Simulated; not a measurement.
# Al_i (6-fold void) in AlN (F-43m), charge +3

One charge state (+3) of a self-interstitial in AlN (F-43m), run in a cell of 54 host atoms with 1 Al put in.

Method: plane-wave PAW DFT, r2SCAN; relaxation and single points of a defect supercell at fixed charge in a uniform background.

### 1. Starting point

The cell holds 55 atoms: 28 Al and 27 N. Its edges and angles: a = 9.270 Å, b = 9.270 Å, c = 9.270 Å, α = 60.0°, β = 60.0°, γ = 60.0°. It derives from AlN (space group F-43m). Nearest the centre at fractional (0.875, 0.208, 0.208): Al55 at 0.00 Å, N2 at 1.81 Å, N40 at 1.81 Å, N44 at 1.81 Å, Al7 at 1.81 Å, Al3 at 1.81 Å, Al45 at 1.81 Å, Al1 at 2.84 Å. The cell carries charge +3.

Coordinates:

```xyz
55
Lattice="0.0000 6.5546 6.5546 6.5546 0.0000 6.5546 6.5546 6.5546 0.0000" Properties=species:S:1:pos:R:3 pbc="T T T"
Al    0.0000    0.0000    0.0000
N     1.0924    1.0924    1.0924
Al    2.1849    2.1849    0.0000
N     3.2773    3.2773    1.0924
Al    4.3698    4.3698    0.0000
N     5.4622    5.4622    1.0924
Al    2.1849    0.0000    2.1849
N     3.2773    1.0924    3.2773
Al    4.3698    2.1849    2.1849
N     5.4622    3.2773    3.2773
Al    6.5546    4.3698    2.1849
N     7.6471    5.4622    3.2773
Al    4.3698    0.0000    4.3698
N     5.4622    1.0924    5.4622
Al    6.5546    2.1849    4.3698
N     7.6471    3.2773    5.4622
Al    8.7395    4.3698    4.3698
N     9.8320    5.4622    5.4622
Al    0.0000    2.1849    2.1849
N     1.0924    3.2773    3.2773
Al    2.1849    4.3698    2.1849
N     3.2773    5.4622    3.2773
Al    4.3698    6.5546    2.1849
N     5.4622    7.6471    3.2773
Al    2.1849    2.1849    4.3698
N     3.2773    3.2773    5.4622
Al    4.3698    4.3698    4.3698
N     5.4622    5.4622    5.4622
Al    6.5546    6.5546    4.3698
N     7.6471    7.6471    5.4622
Al    4.3698    2.1849    6.5546
N     5.4622    3.2773    7.6471
Al    6.5546    4.3698    6.5546
N     7.6471    5.4622    7.6471
Al    8.7395    6.5546    6.5546
N     9.8320    7.6471    7.6471
Al    0.0000    4.3698    4.3698
N     1.0924    5.4622    5.4622
Al    2.1849    6.5546    4.3698
N     3.2773    7.6471    5.4622
Al    4.3698    8.7395    4.3698
N     5.4622    9.8320    5.4622
Al    2.1849    4.3698    6.5546
N     3.2773    5.4622    7.6471
Al    4.3698    6.5546    6.5546
N     5.4622    7.6471    7.6471
Al    6.5546    8.7395    6.5546
N     7.6471    9.8320    7.6471
Al    4.3698    4.3698    8.7395
N     5.4622    5.4622    9.8320
Al    6.5546    6.5546    8.7395
N     7.6471    7.6471    9.8320
Al    8.7395    8.7395    8.7395
N     9.8320    9.8320    9.8320
Al    2.7311    7.1009    7.1009
```

Screening for the image-charge correction: ε∞ = 4.64, ε0 = 8.52, computed on the host (DFPT, PBEsol, on the r2SCAN cell), and a cell off the functional's own equilibrium shifts the ionic part.

The cell's shortest repeat is 9.3 Å.

### 2. Geometry, r2SCAN

Each atom starts 0.05 Å or so off its site in a random direction: a symmetric start keeps its symmetry, and would miss off-centre moves and Jahn–Teller distortions. Forces are taken at one point at (¼, ¼, ¼). The cell holds 3 electrons fewer than the neutral one, with a uniform background that keeps it neutral on the whole.

qp3.relax/input.yaml reads:

```yaml
crystal:
  lattice:
    - [0.0, 2.18487925, 2.18487925]
    - [2.18487925, 0.0, 2.18487925]
    - [2.18487925, 2.18487925, 0.0]
  atoms:
    - { symbol: Al, position: [0.0, 0.0, 0.0] }
    - { symbol: "N", position: [0.25, 0.25, 0.25] }
  supercell: [3, 3, 3]
  defects:
    - { interstitial: { symbol: Al, position: [0.875, 0.208333, 0.208333] } }
total_charge: 3
basis:
  ecutwfc: 500
  xc_grid: 2
hamiltonian:
  xc: r2scan
kpoints:
  mp_grid: { grid: [1, 1, 1], shift: [0.25, 0.25, 0.25] }
scf:
  occupations: { method: fixed }
  max_iter: 60
output:
  forces: true
  charged_corrections: { epsilon: 4.64, static_epsilon: 8.52 }
relax:
  f_tol: 0.02
  max_steps: 80
  random_displacement: { amplitude: 0.05, seed: 7008 }
checkpoint:
  write: "../qp3.relax.run"
  compress: false
  write_wavefunctions: true
  write_every: 100000
```

Run with:

```bash
> dft run input.yaml --threads 4 --pin off --max-ram 7536MiB --backend cpu --events-out ev --progress --plain --runs-dir out
```

Numbers of over 12 decimals in the logs are rounded to 6 here.

Output:

```text
[... repeated set-up lines and file paths are left out, and long positions are rounded to six places ...]
Engine: dft, aarch64-unknown-linux-gnu
Pseudopotentials: kind: paw
Pseudopotential: Al, paw, valence charge 3, recommended cutoff 500 eV (meta_gga), Al.paw
Pseudopotential: N, paw, valence charge 5, recommended cutoff 500 eV (meta_gga), N.paw
Functional definition: r2SCAN
  parameter k0 = 0.174
  parameter k1 = 0.065
  parameter a1 = 4.9479
  exchange = r2scan_x(k0 = k0, k1 = k1, a1 = a1)
  correlation = r2scan_c
Crystal: 55 atoms, lattice volume = 563.217 Å³
Basis set: ecut = 500 eV, 14331 PW (Γ), exchange–correlation on 144×144×144 points (8 copies of the dense FFT grid, shifted against one another)
Bands: 163, of which v1, the nominal top of the filled ones, is band 108 counted from 1 (107 counted from 0)
Symmetry: 1 space group operations
k-points: 1
Non-local potential: Al, projectors of the file, l = 0: 2, l = 1: 2, l = 2: 1
Non-local potential: N, projectors of the file, l = 0: 2, l = 1: 2, l = 2: 1
PAW form: soft (Blöchl's): semilocal exchange-correlation on the pseudo side does not see the compensation charge
PAW frozen core: Al, regenerated for the run's functional (the file was generated under x = pbe(κ = 0.804, μ = 0.219515), c = pbe(β = 0.066725))
PAW frozen core: N, regenerated for the run's functional (the file was generated under x = pbe(κ = 0.804, μ = 0.219515), c = pbe(β = 0.066725))
PAW one-centre angular grid: Al, 302 points (default); XC on 160 Gauss nodes
PAW one-centre angular grid: N, 302 points (default); XC on 160 Gauss nodes
Initial density: superposition of atomic densities (neutral atoms scaled as one to the charged cell's electrons: chi_scale 0, normalization atom), corrected by the library's trained network
Initial wavefunctions: pseudopotential atomic-orbital guess
Functional: x = r2scan, c = r2scan; τ floored in thin density (d = 2e-4 eV/Å³)
SCF iter   1: F=—  HF=-25614.817453 eV  |F-HF|=—  |Δ(HF+E_count)|=         —  Δρ=2.77e-2  dr2=7.23e0  dr2_τ=5.47e0  ethr=1.77e-3  ⟨swp⟩=5.0  Hψ=569  notcnv=0  defer=52
preconditioner: auto → Resta (q_TF=auto, 2.326 Å⁻¹)  ε∞=3.6  [insulator: Δε(μ)=2.886 eV  Ē_g=14.336 eV  n_scr=112 (ndim 8)  ℏωp=23.0 eV  f_vac=0.000  ε∞_Penn≈3.6]
SCF iter   2: F=—  HF=-25614.945905 eV  |F-HF|=—  |Δ(HF+E_count)|=   1.28e-1  Δρ=9.40e-3  dr2=6.57e-1  dr2_τ=1.06e-1  ethr=1.77e-3  ⟨swp⟩=3.0  Hψ=284  notcnv=0  defer=53
SCF iter   3: F=—  HF=-25614.897222 eV  |F-HF|=—  |Δ(HF+E_count)|=   4.87e-2  Δρ=4.40e-3  dr2=1.02e-1  dr2_τ=4.67e-3  ethr=3.04e-4  ⟨swp⟩=4.0  Hψ=282  notcnv=0  defer=53
SCF iter   4: F=—  HF=-25614.886332 eV  |F-HF|=—  |Δ(HF+E_count)|=   1.09e-2  Δρ=8.31e-4  dr2=3.48e-3  dr2_τ=5.09e-4  ethr=4.72e-5  ⟨swp⟩=3.0  Hψ=224  notcnv=0  defer=53
SCF iter   5: F=—  HF=-25614.886406 eV  |F-HF|=—  |Δ(HF+E_count)|=   7.35e-5  Δρ=3.28e-4  dr2=5.97e-4  dr2_τ=9.08e-5  ethr=1.61e-6  ⟨swp⟩=2.0  Hψ=266  notcnv=0  defer=53
SCF iter   6: F=—  HF=-25614.886383 eV  |F-HF|=—  |Δ(HF+E_count)|=   2.26e-5  Δρ=1.13e-4  dr2=6.51e-5  dr2_τ=1.06e-5  ethr=2.76e-7  ⟨swp⟩=2.0  Hψ=217  notcnv=0  defer=53
SCF iter   7: F=-25614.886388 eV  HF=-25614.886387 eV  |F-HF|=3.39e-7  |Δ(HF+E_count)|=   4.17e-6  Δρ=2.42e-5  dr2=2.40e-6  dr2_τ=3.06e-7  ethr=4.63e-9  ⟨swp⟩=4.0  Hψ=488  notcnv=0
SCF 1 converged in 7 iterations: F = -25614.886388 eV  dr2 = 2.40e-6
  greatest PAW one-centre occupation: 0.808 electrons in one spin orbital (limit 2), on the N atom at site 43 (counted from 0), in its partial waves of l = 0
relax step   1: F+E_penalty+E_count = -25614.88638778 eV  Δ(F+E_penalty+E_count) = +0.000e0 eV  max|allowed force component| = 1.779e1 eV/Å  Δτ_max = 0.0000 Å  (7 SCF iters, dr2 threshold 1.00e-5 eV, accepted)
[... the SCF cycles and remarks between the steps are left out from here to the last step ...]
relax step   2: F+E_penalty+E_count = -25623.81239243 eV  Δ(F+E_penalty+E_count) = -8.926e0 eV  max|allowed force component| = 8.514e0 eV/Å  Δτ_max = 0.1949 Å  (6 SCF iters, dr2 threshold 1.00e-4 eV, accepted)
relax step   3: F+E_penalty+E_count = -25627.20709416 eV  Δ(F+E_penalty+E_count) = -3.395e0 eV  max|allowed force component| = 1.405e0 eV/Å  Δτ_max = 0.1971 Å  (6 SCF iters, dr2 threshold 1.00e-4 eV, accepted)
relax step   4: F+E_penalty+E_count = -25628.06837261 eV  Δ(F+E_penalty+E_count) = -8.613e-1 eV  max|allowed force component| = 2.149e0 eV/Å  Δτ_max = 0.2000 Å  (5 SCF iters, dr2 threshold 1.00e-4 eV, accepted)
relax step   5: F+E_penalty+E_count = -25628.93654188 eV  Δ(F+E_penalty+E_count) = -8.682e-1 eV  max|allowed force component| = 2.280e0 eV/Å  Δτ_max = 0.2000 Å  (5 SCF iters, dr2 threshold 1.00e-4 eV, accepted)
relax step   6: F+E_penalty+E_count = -25629.83406540 eV  Δ(F+E_penalty+E_count) = -8.975e-1 eV  max|allowed force component| = 1.761e0 eV/Å  Δτ_max = 0.2000 Å  (5 SCF iters, dr2 threshold 1.00e-4 eV, accepted)
relax step   7: F+E_penalty+E_count = -25630.37628516 eV  Δ(F+E_penalty+E_count) = -5.422e-1 eV  max|allowed force component| = 3.839e-1 eV/Å  Δτ_max = 0.2000 Å  (5 SCF iters, dr2 threshold 1.00e-4 eV, accepted)
relax step   8: F+E_penalty+E_count = -25630.37131612 eV  Δ(F+E_penalty+E_count) = +4.969e-3 eV  max|allowed force component| = 1.493e-1 eV/Å  Δτ_max = 0.0426 Å  (5 SCF iters, dr2 threshold 9.21e-6 eV, rejected (line search))
relax step   9: F+E_penalty+E_count = -25630.39446964 eV  Δ(F+E_penalty+E_count) = -1.818e-2 eV  max|allowed force component| = 1.178e-1 eV/Å  Δτ_max = 0.0207 Å  (7 SCF iters, accepted)
relax step  10: F+E_penalty+E_count = -25630.40407380 eV  Δ(F+E_penalty+E_count) = -9.604e-3 eV  max|allowed force component| = 2.057e-2 eV/Å  Δτ_max = 0.0278 Å  (6 SCF iters, dr2 threshold 8.68e-7 eV, accepted)
relax step  11: F+E_penalty+E_count = -25630.40340903 eV  Δ(F+E_penalty+E_count) = +6.648e-4 eV  max|allowed force component| = 4.508e-2 eV/Å  Δτ_max = 0.0074 Å  (6 SCF iters, rejected (line search))
SCF iter   1: F=—  HF=-25630.404894 eV  |F-HF|=—  |Δ(HF+E_count)|=         —  Δρ=3.35e-4  dr2=7.96e-4  dr2_τ=2.24e-3  ethr=3.32e-6  ⟨swp⟩=4.0  Hψ=323  notcnv=0  defer=53
SCF iter   2: F=—  HF=-25630.404677 eV  |F-HF|=—  |Δ(HF+E_count)|=   2.17e-4  Δρ=1.79e-4  dr2=2.18e-4  dr2_τ=4.14e-6  ethr=3.68e-7  ⟨swp⟩=2.0  Hψ=261  notcnv=0  defer=52
SCF iter   3: F=—  HF=-25630.404605 eV  |F-HF|=—  |Δ(HF+E_count)|=   7.20e-5  Δρ=5.22e-5  dr2=1.20e-5  dr2_τ=2.91e-6  ethr=1.01e-7  ⟨swp⟩=2.0  Hψ=209  notcnv=0  defer=51
SCF iter   4: F=—  HF=-25630.404378 eV  |F-HF|=—  |Δ(HF+E_count)|=   2.27e-4  Δρ=1.68e-5  dr2=1.08e-6  dr2_τ=1.01e-7  ethr=5.55e-9  ⟨swp⟩=2.0  Hψ=219  notcnv=0  defer=51
SCF iter   5: F=-25630.404378 eV  HF=-25630.404378 eV  |F-HF|=1.31e-8  |Δ(HF+E_count)|=   4.65e-7  Δρ=3.89e-6  dr2=8.64e-8  dr2_τ=8.88e-9  ethr=4.63e-11  ⟨swp⟩=2.0  Hψ=491  notcnv=0
SCF 12 converged in 5 iterations: F = -25630.404378 eV  dr2 = 8.64e-8
relax step  12: F+E_penalty+E_count = -25630.40437817 eV  Δ(F+E_penalty+E_count) = -3.044e-4 eV  max|allowed force component| = 8.449e-3 eV/Å  Δτ_max = 0.0036 Å  (5 SCF iters, accepted)
NSCF: frozen V_eff on 1 k-points
the band table was solved once a step of the walk had ended and its energy, with any forces and stress, was formed, with the checks that follow a solve (984 applications of the Hamiltonian). They found nothing against the state; [...]
iter 1 solved again at ethr=4.01e-11 eV; its pass at ethr=3.10e-3 eV (dr2=8.66e-8 eV) is discarded
SCF iter   1: F=—  HF=-25630.404378 eV  |F-HF|=—  |Δ(HF+E_count)|=         —  Δρ=3.89e-6  dr2=8.66e-8  dr2_τ=8.89e-9  ethr=4.01e-11  ⟨swp⟩=1.0  Hψ=455  notcnv=0
SCF iter   2: F=-25630.404378 eV  HF=-25630.404378 eV  |F-HF|=5.23e-9  |Δ(HF+E_count)|=   1.30e-9  Δρ=2.08e-6  dr2=2.42e-8  dr2_τ=1.21e-9  ethr=4.01e-11  ⟨swp⟩=3.0  Hψ=383  notcnv=0
SCF 13 converged in 2 iterations: F = -25630.404378 eV  dr2 = 2.42e-8
NSCF: frozen V_eff on 1 k-points
the band table was solved once a step of the walk had ended and its energy, with any forces and stress, was formed, with the checks that follow a solve (653 applications of the Hamiltonian). They found nothing against the state; [...]
SCF converged after 2 iterations
Free energy (F): -25630.404378 eV
Harris-Foulkes:  -25630.404378 eV  (|F-HF|=5.23e-9)
Internal energy: -25630.404378 eV  (E = F + TS)
E sigma→0 (E₀):  -25630.404378 eV
Fermi energy:    7.016074 eV
--- Per-component energies (eV) ---
  E_band       = 349.351243
  E_kinetic    = 4346.183502
  E_local      = -6044.380492  (includes V_loc(G=0)·N_el)
  E_nonlocal   = 1470.598129
  E_hartree    = 2130.968149
  E_xc         = -2685.004778
  E_vxc        = -3218.436736  (∫ρ·V_xc dr)
  E_paw        = -16739.997003  (= ΣΔE_a)
  E_vpaw       = -638.786141  (= ΣTr[D̂ρ^β])
  E_aug_tail   = 0.000442  (compensation charges beyond the density's cutoff)
  E_vtau       = 172.236257  (kinetic-family band-sum trace: ∫τ·v_τ [+ j·A + Jᵃ·Aᵃ] dr)
  E_ewald      = -8106.291058
  E_core_change = -2.481269  (= ΣΔE_core)
  E_smearing   = -0.000000  (= −TS)
  E_closure    = -0.000000  (closes the sum)
  E_deformation_potential = 52.921608  (in the stress; not in F)
  Σ components = -25630.404378   (vs F -25630.404378, Δ=0.00e0)
--- Forces (eV/Å), atoms counted from 1 ---
  atom   1  Al     0.00085283    -0.00245993    -0.00074501
  atom   2  N     -0.00013175     0.00122715     0.00129235
  atom   3  Al     0.00042554     0.00206543     0.00105249
  [... 3 atoms left out ...]
  atom   7  Al    -0.00101611    -0.00035827     0.00251779
  [... 30 atoms left out ...]
  atom  38  N      0.00912710     0.00920745     0.00943259
  atom  39  Al    -0.00137813    -0.00228839     0.00142846
  atom  40  N      0.00021811    -0.00006139     0.00091843
  [... 3 atoms left out ...]
  atom  44  N      0.00087895     0.00037898     0.00102303
  atom  45  Al     0.00225666     0.00002302    -0.00005211
  [... 9 atoms left out ...]
  atom  55  Al    -0.00660728    -0.00628338    -0.00692549
  max |Σ_I F_I| component: 8.52e-2 eV/Å
--- Charged-cell corrections in eV (Makov–Payne, q = +3.000 e, ε = 8.520) ---
  F (periodic)     = -25630.404378  (uncorrected; the corrections below are reported, never added to it)
  E_corr1          = +2.659943  (monopole, q²α_M/2εL)
  F Makov-Payne    = -25627.744435  (F + E_corr1; no measured alignment; for a localised charge, not one spread in a band: unchecked)
  no potential alignment in this run, which stands beside a crystal: run the host's input off dft write-host-input, and read the two finished runs by dft place-levels (neither reads a slab, a wire or a sheet, whose cell leaves a vacuum)
--- Band table (eV) ---
  k-point 0: bands = ["-9.3736", "-8.3152", "-7.9828", "-7.9826", [... 155 left out ...] "18.1877", "18.6516", "18.8638", "18.8638"]
--- Relaxed structure (12 steps of the walk, 10 accepted, 0 SCFs on fresh bases) ---
  F+E_penalty+E_count = -25630.40437817 eV   max|allowed force component| = 8.449e-3 eV/Å
  atoms:
    - { symbol: Al, position: [0.017197, -0.016433, -0.016728] }
    - { symbol: N, position: [0.073191, 0.087801, 0.087505] }
    - { symbol: Al, position: [0.017982, -0.016356, 0.350968] }
    [... 3 atoms left out ...]
    - { symbol: Al, position: [0.017975, 0.351263, -0.016647] }
    [... 30 atoms left out ...]
    - { symbol: N, position: [0.754333, 0.087616, 0.087323] }
    - { symbol: Al, position: [0.650283, -0.016438, 0.350187] }
    - { symbol: N, position: [0.754514, 0.087795, 0.406196] }
    [... 3 atoms left out ...]
    - { symbol: N, position: [0.754517, 0.406479, 0.087503] }
    - { symbol: Al, position: [0.650366, 0.351267, 0.350965] }
    [... 9 atoms left out ...]
    - { symbol: Al, position: [0.834217, 0.167503, 0.167219] }
```

Run time: 90 s. Hardware: 4 threads of Arm Neoverse V1, shared host; peak memory 1.2 GiB; 5.7 min of CPU time.

Relaxation path:

```tsv
step	energy less that of the first step (eV)	largest force component (eV/Å)
1	0.0000	17.7877
2	-8.9260	8.5141
3	-12.3207	1.4052
4	-13.1820	2.1488
5	-14.0502	2.2800
6	-14.9477	1.7614
7	-15.4899	0.3839
8	-15.4849	0.1493
9	-15.5081	0.1178
10	-15.5177	0.0206
11	-15.5170	0.0451
12	-15.5180	0.0084
```

Relaxation steps 8, 11 were tried and not accepted.

The atoms that moved most (Å, from the sites as typed, ahead of the random displacement, the mean shift of all atoms taken out):

```tsv
atom	dx	dy	dz	length
Al55	-0.535	-0.535	-0.535	0.927
Al45	0.235	0.010	0.010	0.236
Al3	0.010	0.235	0.010	0.236
Al7	0.010	0.010	0.235	0.235
Al39	0.005	0.005	-0.216	0.216
Al43	0.005	-0.215	0.005	0.215
Al1	-0.215	0.005	0.005	0.215
N38	0.056	0.056	0.056	0.097
```

The largest force component ends at 0.0084 eV/Å, within the tolerance of 0.02 eV/Å. The energy fell by 15.52 eV, counted from the randomly displaced start.

Neighbours of Al55 at the end:

```tsv
atom	distance (Å)
N2	1.809
N44	1.809
N40	1.809
N38	1.814
Al45	2.409
Al3	2.409
Al7	2.409
Al39	2.411
Al43	2.411
Al1	2.411
```

[end of part 1 of 2]

[Logs are printed without paths, hosts, clocks, repeated set-up lines and the standing remarks that a program may print on its own settings, such as how far it seeks lower states.]

[Hosts, paths, dates, database ids (printed as entryN), source tags and the programs' standing remarks are cut or masked in the printed files.]

[A defect's name tells the site on which it was built; relaxed atoms can leave that site.]

[For some hosts the program warned that the k-mesh of the response run may be too coarse for force constants and the static dielectric constant; such warnings are not shown here.]
